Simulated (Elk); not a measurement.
# Collinear magnetic orders of NiI2 with Elk

A self-consistent run ends on one state, which hangs on the start. Several orders of NiI2 are started in Elk and their energies compared.

Method: PBE with U = 6.00 eV on Ni d; all-electron APW+lo, Dirac cores, scalar-relativistic bands, in Elk 11.2.3 (patched build).

## (1) The structure

The structure is trigonal, space group R-3m (No. 166). Conventional cell: a = 3.928 Å, b = 3.928 Å, c = 19.808 Å, α = 90.00°, β = 90.00°, γ = 120.00°. Ni has 6 I at 2.69 Å nearest. Nearest to I lie 3 Ni at 2.69 Å. Farther neighbours and most contacts between anions are not listed.

Coordinates:

```cif
data_structure
_symmetry_space_group_name_H-M 'R-3m:H'
_symmetry_Int_Tables_number 166
_cell_length_a 3.9280
_cell_length_b 3.9280
_cell_length_c 19.8085
_cell_angle_alpha 90.000
_cell_angle_beta 90.000
_cell_angle_gamma 120.000
_cell_volume 264.68
loop_
_atom_site_label
_atom_site_type_symbol
_atom_site_symmetry_multiplicity
_atom_site_Wyckoff_symbol
_atom_site_fract_x
_atom_site_fract_y
_atom_site_fract_z
_atom_site_occupancy
Ni1 Ni 3 a 0.00000 0.00000 0.00000 1
I1 I 6 c 0.33333 0.66667 0.92713 1
```

The cell comes from a database of computed structures and need not be the stable phase.

## (2) Run 1 (ferro +)

The parallel start comes first: it fits the smallest cell, keeps the most symmetry and shows whether parallel moments form. A Hubbard U of customary size acts on the open shell; it was not fitted to this crystal.

The last three numbers of an atom's line are a seed field in its sphere. It points against the wanted moment and shrinks by the factor reducebf each loop.

The input, elk.in:

```
tasks
  0

xctype
  20

rgkmax
  7.0

nempty
  8

swidth
  0.001837

reducebf
  0.6

epsengy
  1e-05

maxscl
  100

lmaxi
  3

lmaxo
  10

lmaxapw
  10

spinpol
  .true.

sppath
  './'

avec
  3.71142210877 2.14279068833 12.47754601664
  -3.71142210877 2.14279068833 12.47754601664
  0.00000000000 -4.28558137666 12.47754601664

atoms
  2
  'Ni.in'
  1
  0.0000000000 0.0000000000 0.0000000000   0.000000 0.000000 -0.200000
  'I.in'
  2
  0.2604615500 0.2604615500 0.2604615500   0.000000 0.000000 0.000000
  0.7395384500 0.7395384500 0.7395384500   0.000000 0.000000 0.000000

ngridk
  8 8 8

dft+u
  1 1
  1 2 0.220496 0.000000
```

The run is started by

```sh
$ OMP_NUM_THREADS=16 elk
```

Numbers of over 12 decimals in the logs are rounded to 6 here.

The log of the run:

```text
Warning(init1): few empty states an atom for a second variation :    8.000000000
 they are its basis, with spin, DFT+U, afieldc (12 by default), in Hartree-Fock and RDMFT; 30 and more for pressures
Warning(gndstate): core states of species 1 leak from the muffin-tin :   0.2722604833E-03
Warning(gndstate): core states of species 2 leak from the muffin-tin :   0.2011859244E-03

--- INFO.OUT ---
┌─────────────────────────┐
│ Elk code version 11.2.3 │
└─────────────────────────┘

All units are atomic (Hartree, Bohr, etc.)

┌─────────────────────────────────────────────────┐
│ Ground-state run starting from atomic densities │
└─────────────────────────────────────────────────┘

Lattice vectors :
   3.711422109       2.142790688       12.47754602
  -3.711422109       2.142790688       12.47754602
   0.000000000      -4.285581377       12.47754602

Reciprocal lattice vectors :
  0.8464660072      0.4887073464      0.1678531259
 -0.8464660072      0.4887073464      0.1678531259
  0.1296074540E-16 -0.9774146928      0.1678531259

Unit cell volume      :    595.3886228
Brillouin zone volume :   0.4166190013

Muffin-tin inner radius fraction :   0.1000000000E-01

Nuclei treated as point charges

Species : 1 (Ni)
 parameters loaded from : Ni.in
 name : nickel
 nuclear charge    :   -28.00000000
 electronic charge :    28.00000000
 atomic mass :    106991.5231
 muffin-tin radius :    2.400000000
 number of radial points in muffin-tin :    993
 inner part over the whole radius :   0.9944305101E-02
 number on inner part of muffin-tin    :    701
 approximate nuclear radius :   0.7325707712E-04
 number of mesh points to nuclear radius :    335
 atomic positions (lattice), magnetic fields (Cartesian) :
  1 :   0.00000000  0.00000000  0.00000000    0.00000000  0.00000000 -0.20000000

Species : 2 (I)
 parameters loaded from : I.in
 name : iodine
 nuclear charge    :   -53.00000000
 electronic charge :    53.00000000
 atomic mass :    231332.6972
 muffin-tin radius :    2.600000000
 number of radial points in muffin-tin :   1193
 inner part over the whole radius :   0.9964907323E-02
 number on inner part of muffin-tin    :    851
 approximate nuclear radius :   0.9002358621E-04
 number of mesh points to nuclear radius :    431
 atomic positions (lattice), magnetic fields (Cartesian) :
  1 :   0.26046155  0.26046155  0.26046155    0.00000000  0.00000000  0.00000000
  2 :  -0.26046155 -0.26046155 -0.26046155    0.00000000  0.00000000  0.00000000

Total number of atoms per unit cell :    3
Total muffin-tin volume :    205.1501891
 ratio of muffin-tin to unit cell volume :   0.3445651818

Spin treatment :
 spin-polarised
 global magnetic field (Cartesian) :    0.000000000       0.000000000       0.000000000
 collinear magnetisation in z-direction

Number of Bravais lattice symmetries :    4
Number of crystal symmetries         :    4
Crystal has inversion symmetry
Real symmetric eigensolver will be used

k-point grid :      8     8     8
k-point offset :    0.000000000       0.000000000       0.000000000
k-point set is reduced with full crystal symmetry group
Total number of k-points :      150

Muffin-tin radius times maximum |G+k| :    7.000000000
 using average radius
Maximum |G+k| for APW functions       :    2.763157895
Maximum (1/2)|G+k|²                   :    3.817520776
Maximum |G| for potential and density :    12.00000000
Constant for pseudocharge density :    8
 order of it for each species :   15  15
 order of it for pair densities of each species (exact exchange by exxq0 0: 19) :    8  10
Radial integration step length :    1

G-vector grid sizes :     54    54    54
Number of G-vectors :    17345

Maximum angular momentum used for
 APW functions            :   10
 outer part of muffin-tin :   10
 inner part of muffin-tin :    3

Total nuclear charge    :   -134.0000000
Total core charge       :    84.00000000
Total valence charge    :    50.00000000
Total excess charge     :    0.000000000
Total electronic charge :    134.0000000

Effective Wigner radius, rₛ :    1.019848609

Number of empty states         :     24
Total number of valence states :    100
Total number of core states    :     84

Third-order local-orbitals added for an l without core states : T
Total number of local-orbitals :     52

Exchange-correlation functional :     20     0     0
 Perdew-Burke-Ernzerhof, Phys. Rev. Lett. 77, 3865 (1996)
 gradient requirement :    1
 generalised gradient approximation (GGA)

DFT+U calculation
 fully localised limit (FLL)
 see Phys. Rev. B 52, R5467 (1995)
 species : 1 (Ni), l = 2, U =   0.22049600, J =   0.00000000

Smearing type :    3
 Fermi-Dirac
Smearing width :   0.1837000000E-02
Effective electronic temperature (K) :    580.0787206

Mixing type :    3
 Broyden mixing, J. Phys. A: Math. Gen. 17, L317 (1984)

Kohn-Sham potential initialised from atomic data

┌──────────────────────────────┐
│ Self-consistent loop started │
└──────────────────────────────┘

┌─────────────────┐
│ Loop number : 1 │
└─────────────────┘

Energies :
 Fermi                       :     0.16721085060390E-01
 sum of occupied eigenvalues :     -9570.8124755491
 electron kinetic            :      16640.964361555
 core electron kinetic       :      16098.541721151
 Coulomb                     :     -31972.975778078
 Coulomb potential           :     -25626.066476940
 nuclear-nuclear             :     -1406.6229503458
 electron-nuclear            :     -35533.508295069
 Hartree                     :      4967.1554673363
 Madelung                    :     -19159.942539609
 xc potential                :     -585.66537072230
 xc effective B-field        :    -0.16978978005372E-01
 external B-field            :      0.000000
 exchange                    :     -420.51680003454
 correlation                 :     -7.088559
 DFT+U                       :     0.903836
 electron entropic           :    -0.10159617552579E-02
 total energy                :     -15758.713956066
 (external B-field energy excluded from total)

Density of states at Fermi energy :    92.55308531
 (states/Hartree/unit cell)

Estimated indirect band gap :   0.1030462282E-03
 from k-point 1 to k-point 78
Estimated direct band gap   :   0.3376495209E-02
 at k-point 28

Charges :
 core                        :    84.00000000
 valence                     :    50.00000000
 interstitial                :    4.917303813
 muffin-tins (core leakage)
  species : 1 (Ni)
   atom 1                    :    27.88997660     (  0.2608794761E-03)
  species : 2 (I)
   atom 1                    :    50.59635979     (  0.2032925198E-03)
   atom 2                    :    50.59635979     (  0.2032925198E-03)
 total in muffin-tins        :    129.0826962
 total calculated charge     :    133.9993323
 total charge                :    134.0000000
 error                       :   0.6677062213E-03

Moments :
 interstitial                :   0.1786640772
 muffin-tins
  species : 1 (Ni)
   atom 1                    :   0.6916402972
  species : 2 (I)
   atom 1                    :   0.2385612190
   atom 2                    :   0.2385612190
 total in muffin-tins        :    1.168762735
 total moment                :    1.347426812

┌─────────────────┐
│ Loop number : 2 │
└─────────────────┘

Energies :
 Fermi                       :     0.79046433822721E-02
 sum of occupied eigenvalues :     -9571.3844532339
 electron kinetic            :      16642.749691776
 core electron kinetic       :      16098.442313355
 Coulomb                     :     -31975.178358181
 Coulomb potential           :     -25622.082865982
 nuclear-nuclear             :     -1406.6229503458
 electron-nuclear            :     -35541.940191498
 Hartree                     :      4973.3847836626
 Madelung                    :     -19164.136925190
 xc potential                :     -592.02196427182
 xc effective B-field        :    -0.87518336767429E-02
 external B-field            :      0.000000
 exchange                    :     -420.84827737115
 correlation                 :     -7.092657
 DFT+U                       :     0.964958
 electron entropic           :    -0.10833015226041E-02
 total energy                :     -15759.405726390
 (external B-field energy excluded from total)

Density of states at Fermi energy :    97.29984766
 (states/Hartree/unit cell)

Estimated indirect band gap :   0.1660861777E-03
 from k-point 70 to k-point 88
Estimated direct band gap   :   0.2495484823E-02
 at k-point 78

Charges :
 core                        :    84.00000000
 valence                     :    50.00000000
 interstitial                :    4.797102149
 muffin-tins (core leakage)
  species : 1 (Ni)
   atom 1                    :    28.20638551     (  0.2624266152E-03)
  species : 2 (I)
   atom 1                    :    50.49825617     (  0.2031334001E-03)
   atom 2                    :    50.49825617     (  0.2031334001E-03)
 total in muffin-tins        :    129.2028979
 total calculated charge     :    133.9993312
 total charge                :    134.0000000
 error                       :   0.6688226477E-03

Moments :
 interstitial                :   0.1780279597
 muffin-tins
  species : 1 (Ni)
   atom 1                    :   0.4382839498
  species : 2 (I)
   atom 1                    :   0.2318352639
   atom 2                    :   0.2318352639
 total in muffin-tins        :   0.9019544776
 total moment                :    1.079982437

RMS change in Kohn-Sham potential (target) :    2.484551491     (  0.1000000000E-05)
Absolute change in total energy (target)   :   0.6917703240     (  0.1000000000E-04)

[... loops 3 to 29 left out ...]

┌──────────────────┐
│ Loop number : 30 │
└──────────────────┘

Energies :
 Fermi                       :     0.167267
 sum of occupied eigenvalues :     -9553.4962959894
 electron kinetic            :      16635.643062631
 core electron kinetic       :      16097.805282954
 Coulomb                     :     -31968.341153624
 Coulomb potential           :     -25632.096148927
 nuclear-nuclear             :     -1406.6229503458
 electron-nuclear            :     -35517.862763083
 Hartree                     :      4956.1445598047
 Madelung                    :     -19152.293079161
 xc potential                :     -556.96086720300
 xc effective B-field        :    -0.82342591213335E-01
 external B-field            :      0.000000
 exchange                    :     -419.93560654197
 correlation                 :     -7.072676
 DFT+U                       :     0.830753
 electron entropic           :    -0.64096440256121E-09
 total energy                :     -15758.875620377
 (external B-field energy excluded from total)

Density of states at Fermi energy :   0.1057658340E-04
 (states/Hartree/unit cell)

Estimated indirect band gap :   0.5764728562E-01
 from k-point 110 to k-point 17
Estimated direct band gap   :   0.6431916946E-01
 at k-point 124

Charges :
 core                        :    84.00000000
 valence                     :    50.00000000
 interstitial                :    5.003712832
 muffin-tins (core leakage)
  species : 1 (Ni)
   atom 1                    :    26.98932560     (  0.2722606910E-03)
  species : 2 (I)
   atom 1                    :    51.00348078     (  0.2011859115E-03)
   atom 2                    :    51.00348078     (  0.2011859115E-03)
 total in muffin-tins        :    128.9962872
 total calculated charge     :    133.9993256
 total charge                :    134.0000000
 error                       :   0.6744013100E-03

Moments :
 interstitial                :  -0.1451803665
 muffin-tins
  species : 1 (Ni)
   atom 1                    :   -1.513346204
  species : 2 (I)
   atom 1                    :  -0.1707366820
   atom 2                    :  -0.1707366820
 total in muffin-tins        :   -1.854819568
 total moment                :   -1.999999934

RMS change in Kohn-Sham potential (target) :   0.4431987710E-06 (  0.1000000000E-05)
Absolute change in total energy (target)   :   0.8523189535E-05 (  0.1000000000E-04)

Convergence targets achieved

┌──────────────────┐
│ Loop number : 31 │
└──────────────────┘

Energies :
 Fermi                       :     0.167267
 sum of occupied eigenvalues :     -9553.4963097257
 electron kinetic            :      16635.643096901
 core electron kinetic       :      16097.805279231
 Coulomb                     :     -31968.341205268
 Coulomb potential           :     -25632.096076902
 nuclear-nuclear             :     -1406.6229503458
 electron-nuclear            :     -35517.862938899
 Hartree                     :      4956.1446839766
 Madelung                    :     -19152.293166817
 xc potential                :     -556.96098766464
 xc effective B-field        :    -0.82342005484745E-01
 external B-field            :      0.000000
 exchange                    :     -419.93561297499
 correlation                 :     -7.072676
 DFT+U                       :     0.830753
 electron entropic           :    -0.64110889737601E-09
 total energy                :     -15758.875643750
 (external B-field energy excluded from total)

Density of states at Fermi energy :   0.1057910021E-04
 (states/Hartree/unit cell)

Estimated indirect band gap :   0.5764646870E-01
 from k-point 110 to k-point 17
Estimated direct band gap   :   0.6431803622E-01
 at k-point 124

Charges :
 core                        :    84.00000000
 valence                     :    50.00000000
 interstitial                :    5.003710778
 muffin-tins (core leakage)
  species : 1 (Ni)
   atom 1                    :    26.98933398     (  0.2722604833E-03)
  species : 2 (I)
   atom 1                    :    51.00347762     (  0.2011859244E-03)
   atom 2                    :    51.00347762     (  0.2011859244E-03)
 total in muffin-tins        :    128.9962892
 total calculated charge     :    133.9993256
 total charge                :    134.0000000
 error                       :   0.6744011364E-03

Moments :
 interstitial                :  -0.1451818936
 muffin-tins
  species : 1 (Ni)
   atom 1                    :   -1.513340160
  species : 2 (I)
   atom 1                    :  -0.1707389406
   atom 2                    :  -0.1707389406
 total in muffin-tins        :   -1.854818041
 total moment                :   -1.999999934

┌──────────────────────────────┐
│ Self-consistent loop stopped │
└──────────────────────────────┘

Warning : core states of species 1 leak from the muffin-tin :   0.2722604833E-03

Warning : core states of species 2 leak from the muffin-tin :   0.2011859244E-03

Wrote STATE.OUT
```

Wall time 13 min (16 threads of Arm Neoverse V2, shared host); peak memory 2.2 GiB.

Spin moment in the muffin-tin sphere by atom:

| atom | spin moment in the muffin-tin sphere (μB) |
| --- | --- |
| Ni1 | -1.51 |
| I2 | -0.17 |
| I3 | -0.17 |

This step gave:

| Item | Value |
| --- | --- |
| density of states at the Fermi level | 3.89e-7 states/eV/cell |
| moment between the spheres | -0.1452 μB |
| magnetization | -2 μB |
| final state | ferromagnetic |

The seeded moments ended reversed as a whole, which leaves the pattern as it was.

After 31 cycles the largest moment stands at 1.51 μB.

[end of part 1 of 2]

[Logs and program files are shortened in this print: banners, set-up blocks, solver, clock and traceback lines can be left out without a mark of their own.]

[Logs are printed without paths, hosts, clocks, repeated set-up lines and the standing remarks that a program may print on its own settings, such as how far it seeks lower states.]

[Hosts, paths, dates, database ids (printed as entryN), source tags and the programs' standing remarks are cut or masked in the printed files.]

[Where a cell is said to come from a database of computed structures, the database is the Materials Project.]
